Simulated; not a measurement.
# The vacancy V_O (site 2) in TiAl2O5 (Cmcm) at charge +1, part 2 of 2

Aim: the structure, spin and electronic states of V_O (site 2) in TiAl2O5 (Cmcm) with charge +1. The model is a cell of 64 host atoms with 1 O taken out.

Plane-wave PAW DFT, PBEsol; relaxation and single points of a defect supercell at fixed charge in a uniform background.

So far: Starting point; Relaxation, PBEsol.

## Step 3: Single point

Level of this step: plane-wave PAW DFT, PBEsol; single point of a charged defect supercell on the structure relaxed with PBEsol.

This run also reports how far each state near the gap is spread, and the spin density at the nuclei.

Input file qp1_M1.point/input.yaml:

```yaml
crystal:
  checkpoint: "../qp1_M1.relax_smeared.run"
  host: checkpoint
total_charge: 1
basis:
  ecutwfc: 420
  xc_grid: 2
hamiltonian:
  xc: pbesol
kpoints:
  mp_grid: { grid: [1, 1, 1] }
magnetization:
  spin_polarized: true
  initial_magnetization: 1
  spin_locking: { lock_magnetization: hard }
scf:
  occupations: { method: fermi_dirac, width: 0.01 }
  max_iter: 80
output:
  forces: true
  eigenvalues: true
  charged_corrections:
    epsilon: [4.04, 4.01, 4.42]
    static_epsilon: [10.47, 9.5, 23.16]
    defect_position: [0.25, 0.312351, 0.433257]
  eigenstates: { localisation: true }
  populations: true
  efg: {}
  band_densities: [{ bands: [v1, v1] }, { bands: [c1, c1] }]
  write_density: true
  write_potential: true
  volumetric_format: npy
checkpoint:
  read: "../qp1_M1.relax_smeared.run"
  write: "../qp1_M1.point.run"
  compress: false
  write_wavefunctions: false
  write_every: 100000
```

Launch:

```bash
dft run input.yaml --threads 4 --pin off --max-ram 7536MiB --backend cpu --events-out ev --progress --plain --runs-dir out
```

Numbers of over 12 decimals in the logs are rounded to 6 here.

Output:

```text
[...]
crystal.checkpoint: the structure is that of <dir>, a `relax` run, at its step 6: its result, under pbesol at a charge of 1 e; 63 atoms read, 0 with a starting moment; crystal.structure_sha256 for this input is
[...]
Crystal: 63 atoms, lattice volume = 650.486 Å³
Basis set: ecut = 420 eV, 12695 PW (Γ), exchange–correlation on 100×128×144 points (8 copies of the dense FFT grid, shifted against one another)
Bands: 252, of which v1, the nominal top of the filled ones, is band 189 counted from 1 (188 counted from 0)
Symmetry: 1 space group operations
[...]
k-points: 1
[...]
Stability of the state it starts from, as read at its close in the collinear treatment: not read negative (Ritz values of 1 − χ₀K, real part plus size of imaginary part, from 1.2 to 1.5, by its mixing steps under no symmetry); [...]
Starting moments: Σ|m| = 1 μB on 63 of 63 sites; this step starts from the density that it was given
[...]
SCF iter   1: F=—  HF=-50158.023642 eV  |F-HF|=—  |Δ(HF+E_count)|=         —  Δρ=1.15e-6 (↑1.15e-6 ↓1.08e-6)  dr2=4.81e-8  dr2_m=2.92e-11  M=1.000 μB ∫|m|=1.048 μB  β_m=0.30  ethr=4.03e-11  ⟨swp⟩=3.5  Hψ=1243  notcnv=0
[...]
SCF iter   2: F=-50158.023642 eV  HF=-50158.023642 eV  |F-HF|=1.53e-9  |Δ(HF+E_count)|=   7.80e-9  Δρ=2.51e-7 (↑2.51e-7 ↓2.42e-7)  dr2=2.30e-9  dr2_m=4.70e-12  M=1.000 μB ∫|m|=1.048 μB  ethr=1.28e-11  ⟨swp⟩=6.0  Hψ=2255  notcnv=0
SCF 1 converged in 2 iterations: F = -50158.023642 eV  dr2 = 2.30e-9
[...]
SCF converged after 2 iterations
[...]
Magnetization: 1.0000 μB (189.0000 up, 188.0000 down)
Absolute magnetization: 1.0506 μB (∫|ρ↑−ρ↓|, with the PAW one-centre terms)
[...]
Per-site moments (μB) at R_I (Å): [(0.011232, 0.759792), (0.057471, 0.744195), (0.012715, 0.752195), [... 60 left out ...]
Free energy (F): -50158.023642 eV
[...]
Internal energy: -50158.023642 eV  (E = F + TS)
E sigma→0 (E₀):  -50158.023642 eV
Fermi energy:    9.415584 (↑ 9.416404, ↓ 8.219315) eV
[...]
--- Forces (eV/Å), atoms counted from 1 ---
  atom   1  Ti     0.00019675     0.00021442     0.00012168
  atom   2  Ti    -0.00028877     0.00005876     0.00108194
  [... 7 atoms left out ...]
  atom  10  Al    -0.00025921    -0.00091977     0.00069662
  atom  11  Al     0.00065481     0.00034336    -0.00118265
  [... 5 atoms left out ...]
  atom  17  O     -0.00074780     0.00060842     0.00068755
  [... 6 atoms left out ...]
  atom  24  O      0.00062803    -0.00030077    -0.00061092
  [... 4 atoms left out ...]
  atom  29  O     -0.00012541     0.00144047    -0.00236202
  atom  30  O      0.00064347    -0.00043583    -0.00063571
  [... 11 atoms left out ...]
  atom  42  Al    -0.00085508     0.00111963     0.00048777
  [... 5 atoms left out ...]
  atom  48  O      0.00168914     0.00039699     0.00057660
  [... 7 atoms left out ...]
  atom  56  O     -0.00179247     0.00021178    -0.00007563
  [... 7 atoms left out ...]
  max |Σ_I F_I| component: 3.55e-5 eV/Å
--- PAW observables at the nuclei: V_zz in 10²¹ V/m², potentials from the cell's mean, atoms counted from 1 ---
  [... 2 lines on atoms farther from the defect left out ...]
  atom   2  Ti V_zz =    -2.953481   η = 0.9751   by run symmetry: allowed
            electrostatic potential = -2525.995951 V   contact ρ = 56646.908759 e/Å³   contact ρ_s (e/Å³): all electrons +0.207293, valence +0.368998
  [... 14 lines on atoms farther from the defect left out ...]
  atom  10  Al V_zz =    +1.942043   η = 0.8186   by run symmetry: allowed
[...]
atom  11  Al V_zz =    -1.914043   η = 0.7850   by run symmetry: allowed
[...]
atom  17  O  V_zz =    +3.094122   η = 0.8928   by run symmetry: allowed
[...]
atom  24  O  V_zz =    -3.177028   η = 0.6828   by run symmetry: allowed
[...]
atom  29  O  V_zz =    +2.502978   η = 0.7539   by run symmetry: allowed
[...]
atom  30  O  V_zz =    +1.068086   η = 0.5107   by run symmetry: allowed
[...]
atom  42  Al V_zz =    -1.913159   η = 0.7849   by run symmetry: allowed
[...]
atom  48  O  V_zz =    +3.093700   η = 0.8935   by run symmetry: allowed
[...]
atom  56  O  V_zz =    -3.176600   η = 0.6830   by run symmetry: allowed
[...]
F Makov-Payne    = n/a  (the rows are of the electrons' constant alone; dft place-levels tells what screens the charge)
[...]
--- Band table (eV) ---
[...]
--- Löwdin populations: 63 sites ---
  site symbol       q [e]    m [muB]
     0     Ti     10.5714     0.0188
     1     Ti     10.6405     0.1548
  [... 7 atoms left out ...]
     9     Al      1.7896     0.0572
    10     Al      1.8668     0.1872
  [... 5 atoms left out ...]
    16      O      6.7782     0.0306
  [... 6 atoms left out ...]
    23      O      6.6520     0.0176
  [... 4 atoms left out ...]
    28      O      6.6538     0.0123
    29      O      6.6647     0.0043
  [... 11 atoms left out ...]
    41     Al      1.8668     0.1873
  [... 5 atoms left out ...]
    47      O      6.7782     0.0306
  [... 7 atoms left out ...]
    55      O      6.6520     0.0176
  [... 7 atoms left out ...]
  spilling = 0.006148 (of n_electrons = 377.000000)
--- Band densities, each state counted as filled ---
  window                                       electrons  max residual (eV)  cut levels
  bands: [v1, v1]                    1.000000 + 1.000000             6.5e-5           0
  bands: [c1, c1]                    1.000000 + 1.000000             6.6e-5           0
```

It took 15 s on 4 threads of AMD EPYC 7R43, shared host; peak memory 1.3 GiB.

From eigenstates.tsv, first k-point; energies on the run's zero. The participation number counts the atoms that a state is spread over, of 63; bands count from 0.

| spin | band | energy (eV) | occupation | participation | largest share on | share |
| --- | --- | --- | --- | --- | --- | --- |
| down | 182 | 6.147 | 1.00 | 26.3 | O29 | 0.06 |
| down | 183 | 6.168 | 1.00 | 23.4 | O18 | 0.11 |
| down | 184 | 6.231 | 1.00 | 26.4 | O23 | 0.07 |
| down | 185 | 6.249 | 1.00 | 25.7 | O28 | 0.07 |
| down | 186 | 6.323 | 1.00 | 17.9 | O47 | 0.10 |
| down | 187 | 6.660 | 1.00 | 34.8 | O55 | 0.05 |
| down | 188 | 9.779 | 0.00 | 11.9 | Ti33 | 0.13 |
| down | 189 | 9.934 | 0.00 | 14.4 | Ti33 | 0.15 |
| down | 190 | 9.971 | 0.00 | 6.7 | Ti33 | 0.29 |
| down | 191 | 10.014 | 0.00 | 8.1 | Ti3 | 0.21 |
| down | 192 | 10.039 | 0.00 | 6.9 | Ti35 | 0.26 |
| up | 183 | 6.162 | 1.00 | 23.0 | O18 | 0.11 |
| up | 184 | 6.226 | 1.00 | 26.5 | O23 | 0.07 |
| up | 185 | 6.244 | 1.00 | 25.5 | O28 | 0.07 |
| up | 186 | 6.322 | 1.00 | 17.9 | O47 | 0.10 |
| up | 187 | 6.654 | 1.00 | 34.6 | O55 | 0.05 |
| up | 188 | 9.071 | 1.00 | 11.9 | Al11 | 0.15 |
| up | 189 | 9.762 | 0.00 | 11.8 | Ti33 | 0.16 |
| up | 190 | 9.940 | 0.00 | 7.0 | Ti33 | 0.27 |
| up | 191 | 9.992 | 0.00 | 6.9 | Ti3 | 0.24 |
| up | 192 | 10.016 | 0.00 | 5.6 | Ti33 | 0.31 |
| up | 193 | 10.033 | 0.00 | 6.1 | Ti35 | 0.28 |

Under PBEsol at the zone centre alone, the highest filled state is spin up, spread over 12 of 63 atoms, and the lowest empty one, 0.69 eV above it, is spin up, spread over 12 of 63 atoms.

Valence electrons by atom (Löwdin), nearest atoms first, with the excess over far atoms of the same element, which can also hold differences between inequivalent host sites (the log counts sites from 0):

| atom | distance from the centre (Å) | electrons | excess |
| --- | --- | --- | --- |
| Al11 | 1.92 | 1.867 | 0.098 |
| Al42 | 1.93 | 1.867 | 0.098 |
| Al10 | 2.16 | 1.790 | 0.021 |
| Ti2 | 2.18 | 10.640 | 0.069 |
| O17 | 2.38 | 6.778 | 0.069 |
| O48 | 2.38 | 6.778 | 0.069 |
| O24 | 2.48 | 6.652 | -0.057 |
| O29 | 2.48 | 6.654 | -0.055 |

The largest moments in the atoms' spheres: Ti2 0.06, O48 0.03, O17 0.03, Ti33 0.02, O21 0.02, O56 0.02 μB.

Isotropic hyperfine couplings from the contact spin densities (Fermi contact term with core polarisation, no dipolar part), the largest:

| atom | isotope | distance from the centre (Å) | contact spin density (e/Å³) | A (MHz) |
| --- | --- | --- | --- | --- |
| Al42 | 27Al | 1.93 | 0.753 | 130.1 |
| Al11 | 27Al | 1.92 | 0.753 | 130.1 |
| O24 | 17O | 2.48 | 0.403 | -36.2 |
| O56 | 17O | 2.48 | 0.403 | -36.2 |
| O48 | 17O | 2.38 | 0.312 | -28.0 |
| O17 | 17O | 2.38 | 0.311 | -28.0 |
| Al41 | 27Al | 4.11 | 0.141 | 24.3 |
| O21 | 17O | 3.97 | 0.228 | -20.5 |
| Al12 | 27Al | 4.24 | 0.103 | 17.7 |
| Al38 | 27Al | 4.10 | 0.0966 | 16.7 |

Spin density in the bc plane at fractional x = 0.250, through the centre, with atoms of Ti and Al and O within 0.45 Å of it.

Ten even steps from '0' (0.00 e/Å³) to '9' (0.10 e/Å³), each cell a mean:
```
00000000000000000000000000
00000000000000000000000000
00000000000000000000000000
00000000000000000000000000
00000000000000000000000000
00000000000000000000000000
00000000000000000000000000
00000000000000000000000000
00000000000000000000000000
00000000000000000000000000
00000112221000000000000000
00000234442100000000000000
00000246764210000000000000
02200357875310000000000000
11200368874210000000000000
10000477653100000000000000
00001454321100000000000000
00014511110000000000000000
00059410000000000000000000
01025100000000000000000000
05300000000000000000000000
21100000000000000000000000
00000000000000000000000000
00000000000000000000000000
```
Columns run along b (9.4 Å), rows up along c (9.6 Å). Atoms in or near the plane, at fractional coordinates: Ti at (0.18, 0.25), Ti at (0.81, 0.75), Al at (0.14, 0.94), Al at (0.86, 0.05), Al at (0.13, 0.57), Al at (0.86, 0.44), O at (0.31, 0.07), O at (0.69, 0.93), O at (0.69, 0.57), O at (0.04, 0.12), O at (0.95, 0.88), O at (0.76, 0.25), O at (0.23, 0.75), O at (0.05, 0.39) and more.

Electrostatic potential energy in the bc plane at fractional x = 0.250, through the centre, with atoms of Ti and Al and O within 0.45 Å of it. With pseudopotentials it is smooth inside the atoms' cores, unlike the true potential.

Values in eV, 13 rows by 16 columns, each cell a mean:
```
  1  -6   2  -6   7  12  13  13  13  10 -22 -30   0   1  -3  -9
 -9  -3  -5  -2   8  12  13  14  14  12  -5 -12   2   3 -15 -34
 10  10   5 -18 -14  10  12  13  13  13  10  -2 -23 -26  -8   0
 12  11   5 -25 -20   9  12  13  13  13  10  -4 -27 -29  -8   8
 -4  -3  -5   1   9  12  13  14  14  13   4  -4   0  -1 -16 -31
 -4  -4   0  -6   7  12  13  13  14  11 -23 -32   0   5  -7 -18
  4  -4  -4   2   9  11  12  13  13  13   5  -1  -1  -5  -5   2
-25 -25   5   9  11  11  12  13  14  14  13  10  -2  -4  -4  -2
-12 -16  -8  -8   4  10  12  13  14  13  12   8  -1   1   3   8
 11  -6 -29 -30 -11   8  12  13  13  13  11 -15 -34  -5  12  13
 -7 -10 -18 -19  -1   9  13  14  14  13  12   3  -9   2   8   9
-32 -25   5   6 -15 -20   8  13  14  14  13  10  -1  -5  -5  -4
  1  -3  -3   2 -17 -22   7  13  13  13  10   6  -3  -2  -4   0
```
Columns run along b (9.4 Å; values clipped at the 3rd and 97th percentile), rows up along c (9.6 Å). Atoms in or near the plane, at fractional coordinates: Ti at (0.18, 0.25), Ti at (0.81, 0.75), Al at (0.14, 0.94), Al at (0.86, 0.05), Al at (0.13, 0.57), Al at (0.86, 0.44), O at (0.31, 0.07), O at (0.69, 0.93), O at (0.69, 0.57), O at (0.04, 0.12), O at (0.95, 0.88), O at (0.76, 0.25), O at (0.23, 0.75), O at (0.05, 0.39) and more.

Valence density in the bc plane at fractional x = 0.250, through the centre, with atoms of Ti and Al and O within 0.45 Å of it. It is the smooth field of the valence electrons, not physical close to the nuclei.

Ten even steps from '_' (0.0 e/Å³) to '@' (9.4 e/Å³), each cell a mean:
```
________________________________..====::____________
..______________________________::****--______..----
::______________________________..----..______::**##
..____________________________________________..====
__________::--..______________________..==++::....__
________..++##==..____________________::%%@@++..____
________..--++::______________________::**##==..____
__________....__________________________..::....::::
::________________________________......______::****
::______________________________..==++::______::++++
________________________________::++**--______......
__________________________________::::..____________
__..________________________________________________
::==--..____________________________________________
==##++..__________________________________________..
::==--..____________________________________________
____....====..______________________..::--..________
______==@@@@==______________________::****::________
______--%%%%--______________________..==++::________
..::....::::..________________________....__________
==**--..______....________________________________..
==**--..____..==++--______________________________..
..::..______..++##==________________________________
______________::::..________________________________
```
Columns run along b (9.4 Å), rows up along c (9.6 Å). Atoms in or near the plane, at fractional coordinates: Ti at (0.18, 0.25), Ti at (0.81, 0.75), Al at (0.14, 0.94), Al at (0.86, 0.05), Al at (0.13, 0.57), Al at (0.86, 0.44), O at (0.31, 0.07), O at (0.69, 0.93), O at (0.69, 0.57), O at (0.04, 0.12), O at (0.95, 0.88), O at (0.76, 0.25), O at (0.23, 0.75), O at (0.05, 0.39) and more.

From the caveats of place-levels on the PBEsol run of this state at the zone centre alone, each cut to its opening words:

- charge +1 (1 μB): it parts from the run at its places by a charge that spreads by about 1.9 Å along one vector (1.2 Å or more is wide), by its potential at epsilon [4.04, 4.01, [...]
- charge +1 (1 μB): its only k-point is the zone centre, where a defect's energies can be off by tenths of an eV or more
- charge +1 (1 μB): its displacements don't fall off away from the defect: farther atoms stand 0.034 Å off the host's places
- charge +1 (1 μB): flagged: stability check not made

## Step 4: Outcome

```json
{
 "charge": "+1",
 "total moment": "1.00 μB, locked in the input",
 "energy gained in the first finished relaxation of this state as set up": "1.45 eV, from the randomly displaced start",
 "largest displacement from the ideal sites": "0.17 Å",
 "atoms nearest to the centre": "Al 1.92, Al 1.93, Al 2.16, Ti 2.18, O 2.38, O 2.38 Å",
 "highest filled state at the first k-point": "spin up, spread over 12 of 63 atoms",
 "lowest empty state at the first k-point": "0.69 eV above it, spin up, spread over 12 of 63 atoms",
 "largest contact hyperfine coupling": "130 MHz (27Al, Al42)"
}
```

In words: At charge +1 the cell relaxes by 1.45 eV from its start (a figure that depends in part on that start) in its first finished relaxation; after the last one (PBEsol) atoms stand up to 0.17 Å from the ideal sites; at the first k-point the highest filled state is spread over 12 of 63 atoms and the lowest empty one lies 0.69 eV above it. place-levels (PBEsol) holds charge +1 at 1 μB. The energy fell by 1.450 eV from the randomly displaced start; against the sites as typed, Al10 ends farthest off, by 0.17 Å, once the mean shift is taken out. Against a neutral run at the same places, place-levels reads the difference in charge as wide (1.91 Å where it is widest against the cell, wide from 1.25 Å); the carrier so read can be that of either run. Keep in mind: sampling at the zone centre alone can move energies of charged and open-shell states by tenths of an eV or more in cells of this size; the images are only 7.2 Å apart; PBEsol makes the gap too small and tends to spread out bound carriers.

[Logs are printed without paths, hosts, clocks, repeated set-up lines and the standing remarks that a program may print on its own settings, such as how far it seeks lower states.]

[Hosts, paths, dates, database ids (printed as entryN), source tags and the programs' standing remarks are cut or masked in the printed files.]

[A defect's name tells the site on which it was built; relaxed atoms can leave that site.]

[For some hosts the program warned that the k-mesh of the response run may be too coarse for force constants and the static dielectric constant; such warnings are not shown here.]
